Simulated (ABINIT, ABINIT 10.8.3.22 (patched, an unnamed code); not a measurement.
# NaHO (R3m): changed settings of a GW run in ABINIT

Aim: change inputs of a GW run on NaHO (R3m) and see what moves.

Calculated with ABINIT 10.8.3.22 (patched build); LDA and many-body steps on it, plane waves.

Report form: the programs' logs are mostly left out.

## 1. Starting point

Symmetry: R3m, No. 160, trigonal system. Conventional cell: a = 3.811 Å, b = 3.811 Å, c = 7.622 Å, α = 90.00°, β = 90.00°, γ = 120.00°. Nearest to Na lie 3 H at 2.26 Å and 6 O at 2.44 to 2.65 Å. Nearest to H lie 1 O at 0.97 Å and 3 Na at 2.26 Å. O has 1 H at 0.97 Å and 6 Na at 2.44 to 2.65 Å nearest. Farther neighbours and most contacts between anions are not listed.

The cell and positions are those that the Materials Project relaxed with its own functionals (PBE, PBE+U or r2SCAN), kept fixed.

## 2. Screening, 4×4×4 mesh, 29 bands, screening to 114.3 eV

This step: ABINIT 10.8.3.22 (patched build); RPA screening on LDA, plane waves, norm-conserving pseudopotentials.

The RPA dielectric matrix is built and inverted for each q.

Contents of run.abi:

```
acell 3*1.0 Angstrom
rprim 
  1.905653384186 1.100229494321 2.540512334809
  -1.905653384186 1.100229494321 2.540512334809
  -0.000000000000 -2.200458988704 2.540512334782
ntypat 3
znucl 11 1 8
natom 3
typat 1 2 3
xred 
  0.014030000000 0.014030000000 0.014030000000
  0.613306000000 0.613306000000 0.613306000000
  0.485869000000 0.485869000000 0.485869000000
pp_dirpath "pseudos"
pseudos "Na.upf, H.upf, O.upf"
ecut 38
ngkpt 4 4 4
nshiftk 1
shiftk 0 0 0
kptopt 1
chksymbreak 0
istwfk *1
occopt 1
irdwfk 1
optdriver 3
nband 29
ecuteps 4.2
inclvkb 2
awtr 1
symchi 1
indata_prefix "in"
outdata_prefix "out"
tmpdata_prefix "tmp"
```

On the command line:

```bash
$ abinit run.abi > log
```

Wall time 32 s (1 MPI rank of Arm Neoverse N1, shared host); peak memory 0.16 GiB.

Numbers from this step:

```yaml
eps_infinity_with_local_fields_on_this_mesh_along_the_program_s_q_direction: 2.365
the_same_without_local_fields: 2.577
plasma_frequency: 26.27 eV
plane_waves_in_the_screening_matrix: 89
```

Local fields lower ε∞ by 8 %. On a Γ-centred mesh this coarse the value itself is usually too large, while a short band sum pulls it down.

## 3. Base

The self-energy is evaluated for the states that the input lists, and the levels follow from it, in one-shot runs by the linearised quasiparticle equation.

This step: G0W0 on LDA, plane waves, norm-conserving pseudopotentials.

Changes to run.abi since step 2:

```diff
@@ -24,8 +24,15 @@
 irdwfk 1
-optdriver 3
+optdriver 4
 nband 29
+gwcalctyp 0
+ecutsigx 38
+symsigma 1
+nkptgw 1
+kptgw 
+  0.0000000000 0.0000000000 0.0000000000
+bdgw 
+  7 11
 ecuteps 4.2
-inclvkb 2
-awtr 1
-symchi 1
+irdscr 1
+ppmodel 1
 indata_prefix "in"
```

On the command line:

```bash
$ abinit run.abi > log
```

Wall time 5.2 s (1 MPI rank); peak memory 0.16 GiB.

Numbers from this step:

* G0W0 gap on the points computed: 5.98 eV
* starting gap on the mesh: 3.075 eV
* k of the valence top: 0, 0, 0
* k of the conduction bottom: 0, 0, 0
* Z at the valence top: 0.788
* Z at the conduction bottom: 0.864
* least direct G0W0 gap on the computed points: 5.98 eV

The gap on the mesh goes from 3.07 eV to 5.98 eV, a correction of +2.91 eV.

## 4. Smaller part of the screening matrix

Changes to run.abi since step 3:

```diff
@@ -34,3 +34,3 @@
   7 11
-ecuteps 4.2
+ecuteps 1.1
 irdscr 1
```

On the command line:

```bash
$ abinit run.abi > log
```

It took 4.1 s on 1 MPI rank; peak memory 0.16 GiB.

Numbers from this step:

| Quantity | Value |
| --- | --- |
| G0W0 gap on the points computed | 6.613 eV |
| starting gap on the mesh | 3.075 eV |
| k of the valence top | 0, 0, 0 |
| k of the conduction bottom | 0, 0, 0 |
| Z at the valence top | 0.829 |
| Z at the conduction bottom | 0.872 |
| least direct G0W0 gap on the computed points | 6.613 eV |

## 5. Contour deformation on a plasmon-pole file

Changes to run.abi since step 4:

```diff
@@ -26,3 +26,3 @@
 nband 29
-gwcalctyp 0
+gwcalctyp 2
 ecutsigx 38
@@ -34,5 +34,4 @@
   7 11
-ecuteps 1.1
+ecuteps 4.2
 irdscr 1
-ppmodel 1
 indata_prefix "in"
```

On the command line:

```bash
$ abinit run.abi > log
```

Run time: 3.5 s. Hardware: 1 MPI rank; peak memory 0.16 GiB.

The run stopped with an error after 3.5 s.

The fault put into this input: contour deformation on a plasmon-pole file.

## 6. The runs together

Times are wall times on 1 MPI rank of Arm Neoverse N1, shared host, good to a factor of about two. A run's time includes the screening step that it read.

```
                                 run   mesh  bands  screening cutoff (eV)  DFT gap (eV)  gap on the mesh (eV)  direct (eV)  ε∞ used  time
                                base  4×4×4     29                  114.3         3.075                 5.980        5.980     2.36  37 s
smaller part of the screening matrix  4×4×4     29                   29.9         3.075                 6.613        6.613     2.36  36 s
```

## 7. Summary of results

| Property | Result |
| --- | --- |
| base | 5.980 eV |
| smaller part of the screening matrix | 6.613 eV |
| known limits | not at the basis limit; coarse k mesh |

What this shows: Smaller part of the screening matrix: +0.633 eV against base (keys changed: ecuteps). Bands and cutoff are finite, so the gap is not at the basis limit. The miss can reach some tenths of an eV and take either sign; the mesh is an error of its own. In the G0W0 runs levels were corrected at 1 k point alone, so a gap called «on the mesh» is the least over those, and an edge elsewhere would be missed. The 4×4×4 mesh is coarse for this cell, which bears on the long-range parts of exchange and screening.

[Paths, hosts, dates, memory and timing lines, banners, echoed tables and standing remarks are left out of the program output.]

[Logs are printed without paths, hosts, clocks, repeated set-up lines and the standing remarks that a program may print on its own settings, such as how far it seeks lower states.]

[Runs of the session that timed out or met a known fault of the program may be left out.]

[Hosts, paths, dates, database ids (printed as entryN), source tags and the programs' standing remarks are cut or masked in the printed files.]

[G0W0 gaps are taken among the corrected bands and points alone; a level outside them can change the order at an edge.]

[Where the unnamed code stands beside ABINIT at settings called matched, ABINIT's density can come from a denser mesh and the files from another edition; pairs whose starting gaps differed by over 0.03 eV were left out, so agreement reads better than it is.]
